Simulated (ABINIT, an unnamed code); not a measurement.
# Lithium (Im-3m): phonons and their coupling to the electrons, part 2 of 2

Aim: phonons of metallic Lithium (Im-3m) and how strongly they couple to the electrons.

ABINIT 10.8.3; DFT PBE, scalar-relativistic, plane waves, PseudoDojo norm-conserving pseudopotentials.

So far, electron-phonon coupling constant: step 10 (coupling on the Fermi surface) 0.423; step 11 (integration Gaussian, broadening 0.005 Ha) 0.558. The relaxed cell has a = 3.439 Å (conventional setting).

## 12. Electron-phonon sums

The same sum with Gaussians of 0.27 eV shows how far λ hangs on the way of summing.

eph.abi

```
# electron-phonon driver
optdriver 7
eph_task 1
getwfk_filepath "nscfo_WFK"
getddb_filepath "all_DDB"
getdvdb_filepath "all_DVDB"
ddb_ngqpt 6 6 6
eph_intmeth 1
eph_fsmear 0.01
eph_fsewin 0.15
symdynmat 0
dipdip 0
dipquad 0
quadquad 0
ph_ngqpt 18 18 18
ph_nqshift 1
ph_qshift 0.0 0.0 0.0
ph_intmeth 1
ph_smear 3.0 meV
ph_ndivsm 8
ph_nqpath 6
ph_qpath 
    0.0 0.0 0.0
    0.5 -0.5 0.5
    0.0 0.0 0.5
    0.0 0.0 0.0
    0.25 0.25 0.25
    0.5 -0.5 0.5
prtphdos 0

# basis, mesh and filling
ecut 33.0
ngkpt 24 24 24
nshiftk 1
shiftk 0.0 0.0 0.0
istwfk *1
occopt 7
tsmear 0.01
nband 6
nstep 100
diemac 1000000.0
prtebands 0
prtgsr 0

# cell and atoms
acell 5.62866892 5.62866892 5.62866892
rprim 
    -0.5773502692 0.5773502692 0.5773502692
    0.5773502692 -0.5773502692 0.5773502692
    0.5773502692 0.5773502692 -0.5773502692
ntypat 1
znucl 3
natom 1
typat 1
xred 
    0.0 0.0 0.0
pp_dirpath "./pseudo"
pseudos "Li.upf"
```

Launch:

```console
OMP_NUM_THREADS=1 mpirun -n 8 abinit eph.abi > eph.log
```

Numbers from this step:

- electron-phonon coupling constant: 0.6685

Couplings of single modes at the solved wavevectors; frequencies and widths converted from Hartree. Mode couplings, the first 40 of 45 rows:

| q (fractions) | mode | frequency (cm⁻¹) | lambda | linewidth (GHz) |
| --- | --- | --- | --- | --- |
| 0.1667 0 0 | 1 | 24.9 | 2.713 | 9.37 |
| 0.1667 0 0 | 2 | 95.3 | 0.3525 | 17.84 |
| 0.1667 0 0 | 3 | 152.1 | 0.2742 | 35.33 |
| 0.3333 0 0 | 1 | 46.7 | 1.897 | 23.1 |
| 0.3333 0 0 | 2 | 164.9 | 0.3048 | 46.18 |
| 0.3333 0 0 | 3 | 279.4 | 0.1051 | 45.72 |
| 0.5 0 0 | 1 | 57.5 | 1.598 | 29.49 |
| 0.5 0 0 | 2 | 191.3 | 0.2982 | 60.81 |
| 0.5 0 0 | 3 | 319.9 | 0.0964 | 54.96 |
| 0.1667 0.1667 0 | 1 | 90.1 | 0.4641 | 20.99 |
| 0.1667 0.1667 0 | 2 | 175.2 | 0.0201 | 3.44 |
| 0.1667 0.1667 0 | 3 | 242.9 | 0.1525 | 50.16 |
| 0.3333 0.1667 0 | 1 | 119 | 0.2569 | 20.28 |
| 0.3333 0.1667 0 | 2 | 234.2 | 0.0455 | 13.89 |
| 0.3333 0.1667 0 | 3 | 304.3 | 0.0963 | 49.69 |
| 0.3333 0.3333 0 | 1 | 143.6 | 0.1793 | 20.62 |
| 0.3333 0.3333 0 | 2 | 288.1 | 0.0759 | 35.11 |
| 0.3333 0.3333 0 | 3 | 288.1 | 0.0759 | 35.11 |
| 0.1667 0.1667 0.1667 | 1 | 201.6 | 0.0091 | 2.07 |
| 0.1667 0.1667 0.1667 | 2 | 201.6 | 0.0091 | 2.07 |
| 0.1667 0.1667 0.1667 | 3 | 288.2 | 0.1089 | 50.4 |
| 0.3333 0.1667 0.1667 | 1 | 209.9 | 0.0252 | 6.18 |
| 0.3333 0.1667 0.1667 | 2 | 251.8 | 0.0649 | 22.94 |
| 0.3333 0.1667 0.1667 | 3 | 293 | 0.0903 | 43.2 |
| -0.1667 0.1667 0.1667 | 1 | 145.5 | 0.207 | 24.43 |
| -0.1667 0.1667 0.1667 | 2 | 145.5 | 0.207 | 24.43 |
| -0.1667 0.1667 0.1667 | 3 | 154.9 | 0.3804 | 50.89 |
| -0.3333 0.3333 0.1667 | 1 | 156.1 | 0.1525 | 20.71 |
| -0.3333 0.3333 0.1667 | 2 | 219.5 | 0.066 | 17.72 |
| -0.3333 0.3333 0.1667 | 3 | 274.5 | 0.1059 | 44.5 |
| 0.5 0.5 0.1667 | 1 | 157.1 | 0.0847 | 11.64 |
| 0.5 0.5 0.1667 | 2 | 247.6 | 0.0389 | 13.3 |
| 0.5 0.5 0.1667 | 3 | 315.1 | 0.0903 | 49.97 |
| -0.3333 0.5 0.1667 | 1 | 180.2 | 0.0927 | 16.78 |
| -0.3333 0.5 0.1667 | 2 | 278.1 | 0.0686 | 29.56 |
| -0.3333 0.5 0.1667 | 3 | 301.4 | 0.0947 | 47.94 |
| -0.3333 0.3333 0.3333 | 1 | 261.8 | 0.1491 | 56.97 |
| -0.3333 0.3333 0.3333 | 2 | 283.7 | 0.0091 | 4.07 |
| -0.3333 0.3333 0.3333 | 3 | 283.7 | 0.0091 | 4.07 |
| 0.5 0.5 0.3333 | 1 | 267.9 | 0.0775 | 31.01 |

The run also writes an interpolated α²F; it is smeared by 3 meV, which distorts soft spectra, and is not used here.

λ sums to 0.67 on the q mesh, where the acoustic modes at Γ count as zero, against 0.42 by tetrahedra; the strongest single coupling, 2.7, is that of mode 1 at q = (0.1667 0 0).

## 13. The ways of summing compared

On a dense enough mesh, tetrahedra and narrow Gaussians give the same coupling.

λ by way of summing:

| Fermi-surface sums | lambda (q mesh) | ω_log (K) |
| --- | --- | --- |
| tetrahedra | 0.4232 | – |
| Gaussian 0.005 Ha | 0.5581 | – |
| Gaussian 0.01 Ha | 0.6685 | – |

On the q mesh λ spans 0.42 to 0.67, so the value hangs on the way of summing and is not settled.

## 14. The same in the unnamed code

A second program on the same cell, potentials, cutoff and meshes tests the implementation of the phonon response, not its convergence. Its couplings are summed in its own way.

This step: DFT PBE, scalar-relativistic, plane waves, PseudoDojo norm-conserving pseudopotentials (unnamed code).

input.yaml

```yaml
crystal:
  lattice:
    - [-1.7196743348, 1.7196743348, 1.7196743348]
    - [1.7196743348, -1.7196743348, 1.7196743348]
    - [1.7196743348, 1.7196743348, -1.7196743348]
  atoms:
    - { symbol: Li, position: [0.0, 0.0, 0.0] }
kpoints:
  mp_grid: { grid: [12, 12, 12] }
hamiltonian:
  xc: pbe
  pseudopotentials: { kind: nc, accuracy: standard }
scf:
  occupations: { method: gaussian, width: 0.27211 }
output:
  eigenvalues: true
basis:
  ecutwfc: 897.976
phonons:
  method: dfpt
  qmesh: [6, 6, 6]
  temperatures: { t_max: 1000, t_step: 50 }
  qpath:
    path:
      - [[0.0, 0.0, 0.0], [0.5, -0.5, 0.5], [0.0, 0.0, 0.5], [0.0, 0.0, 0.0], [0.25, 0.25, 0.25], [0.5, -0.5, 0.5]]
      - [[0.25, 0.25, 0.25], [0.0, 0.0, 0.5]]
    npoints: 10
  electrical_resistivity: { temperatures: [77, 300], mesh: [24, 24, 24] }
```

Launch:

```console
dft run input.yaml --threads 8 --pin off --max-ram 16384MiB --backend cpu --events-out ev --progress --plain --runs-dir out
```

Elapsed: 1.7 min, on 8 threads; peak memory 4.6 GiB; 12 min of CPU time.

Read from the output:

| Item | Value |
| --- | --- |
| sum-rule residual before enforcement | 2.02e-4 eV/Å² |
| mean frequency | 214.2 cm⁻¹ |
| Debye temperature (second moment) | 423 K |
| logarithmic mean frequency | 195.7 cm⁻¹ |
| electron-phonon coupling constant | 0.4432 |
| logarithmic mean frequency weighted by the coupling | 180.9 K |
| lowest mode on the q mesh (acoustic ones at the zone centre apart) | 24.95 cm⁻¹ |
| vibrational entropy at 300 K | 27.72 J/(mol atoms K) |

Alpha^2 F against phonon energy; read off at these points:

| phonon energy (meV) | alpha^2 F |
| --- | --- |
| 2.0 | 0.00330 |
| 4.0 | 0.0113 |
| 6.0 | 0.0376 |
| 8.0 | 0.0864 |
| 10.0 | 0.0991 |
| 12.0 | 0.116 |
| 14.0 | 0.135 |
| 15.6 | 0.140 |
| 16.0 | 0.138 |
| 18.0 | 0.0904 |
| 20.0 | 0.0779 |
| 22.0 | 0.0812 |
| 24.0 | 0.103 |
| 26.0 | 0.0976 |
| 28.0 | 0.0965 |
| 30.0 | 0.106 |
| 32.0 | 0.121 |
| 34.0 | 0.131 |
| 36.0 | 0.200 |
| 37.7 | 0.386 |
| 38.0 | 0.369 |
| 40.0 | 0.00581 |

## 15. Side by side: ABINIT PseudoDojo and the unnamed code, PseudoDojo

Numbers from this step:

```
root-mean-square difference             : 0.29 cm⁻¹
largest difference                      : 1.29 cm⁻¹
root-mean-square difference on the path : 0 cm⁻¹
largest difference on the path          : 0.1 cm⁻¹
```

The 12 of 45 modes that differ most. Frequencies side by side:

| q (reciprocal lattice) | mode | ABINIT PseudoDojo (cm⁻¹) | unnamed code, PseudoDojo (cm⁻¹) |
| --- | --- | --- | --- |
| 0.1667 0 0 | 1 | 23.66 | 24.95 |
| 0.1667 0 0 | 2 | 94.98 | 95.27 |
| 0.1667 0 0 | 3 | 151.8 | 152.1 |
| 0.3333 0 0 | 1 | 46.1 | 46.74 |
| 0.5 0 0 | 1 | 57.02 | 57.53 |
| 0.1667 0.1667 0 | 1 | 89.75 | 90.07 |
| 0.1667 0.1667 0 | 2 | 175.1 | 175.3 |
| 0.3333 0.1667 0 | 1 | 118.8 | 119 |
| -0.1667 0.1667 0.1667 | 1 | 145.3 | 145.6 |
| -0.1667 0.1667 0.1667 | 2 | 145.3 | 145.6 |
| -0.3333 0.3333 0.1667 | 1 | 155.9 | 156.1 |
| 0.5 0.5 0.1667 | 1 | 156.9 | 157.1 |

The two runs side by side. Further quantities:

| quantity | ABINIT PseudoDojo | unnamed code, PseudoDojo |
| --- | --- | --- |
| λ | 0.4232 | 0.443 |
| ω_log (K) | – | 180.9 |

The interpolated bands of the two lie on top of each other.

At the solved wavevectors the largest difference (acoustic modes at Γ apart) is 0.4 % of the highest mode, but 5 % of the mode at 24 cm⁻¹ on which it sits; λ differs by 4.5 %.

## 16. Outcome

```
space group after relaxation                                       : Im-3m
volume per atom                                                    : 20.3 Å³
q mesh                                                             : 6×6×6
lowest mode on the q mesh (acoustic ones at the zone centre apart) : 23.7 cm⁻¹
zero-point energy per atom                                         : 39.8 meV
heat capacity at 300 K                                             : 22.7 J/(mol atoms K)
vibrational entropy at 300 K                                       : 27.6 J/(mol atoms K)
electron-phonon coupling constant                                  : 0.423
density of states at the Fermi level                               : 0.477 states/eV/cell
imaginary modes on the q mesh                                      : none
largest difference from the unnamed code, PseudoDojo                         : 1.29 cm⁻¹
```

These meshes don't fix the electron-phonon coupling of Lithium (Im-3m): λ on the q mesh runs from 0.42 to 0.67 with the way of summing. Lithium (Im-3m) is dynamically stable on the 6×6×6 mesh; its spectrum reaches 330 cm⁻¹. The base run prints -0.30 GPa, mostly the error of a finite basis; the relaxation, with a smoothed and higher cutoff, had brought the cell to rest. λ is 0.42 by tetrahedra on the dense mesh and 0.44 by the unnamed code's sums without a broadening; neither is converged in the meshes. ABINIT PseudoDojo and the unnamed code, PseudoDojo differ by 0.3 cm⁻¹ in the root mean square and by 1.3 cm⁻¹ at most, 0.4 % of the highest mode compared (acoustic modes at Γ left out; ABINIT's values are those before the sum rule); the missing sum rule accounts for part of it. These are harmonic frequencies at zero temperature: anharmonic shifts and linewidths and thermal expansion are left out. In a metal the frequencies hang on the k mesh and the smearing, most of all near Kohn anomalies. The unnamed code warns that the cutoff lies 11 % under the one recommended for these files; agreement at one cutoff is not convergence. The relaxed cell is 6 % smaller in volume than the measured one, and all results belong to that cell.

[Host names and launcher messages were left out of these logs when they were recorded.]

[Logs are printed without paths, hosts, clocks, repeated set-up lines and the standing remarks that a program may print on its own settings, such as how far it seeks lower states.]

[Hosts, paths, dates, database ids (printed as entryN), source tags and the programs' standing remarks are cut or masked in the printed files.]
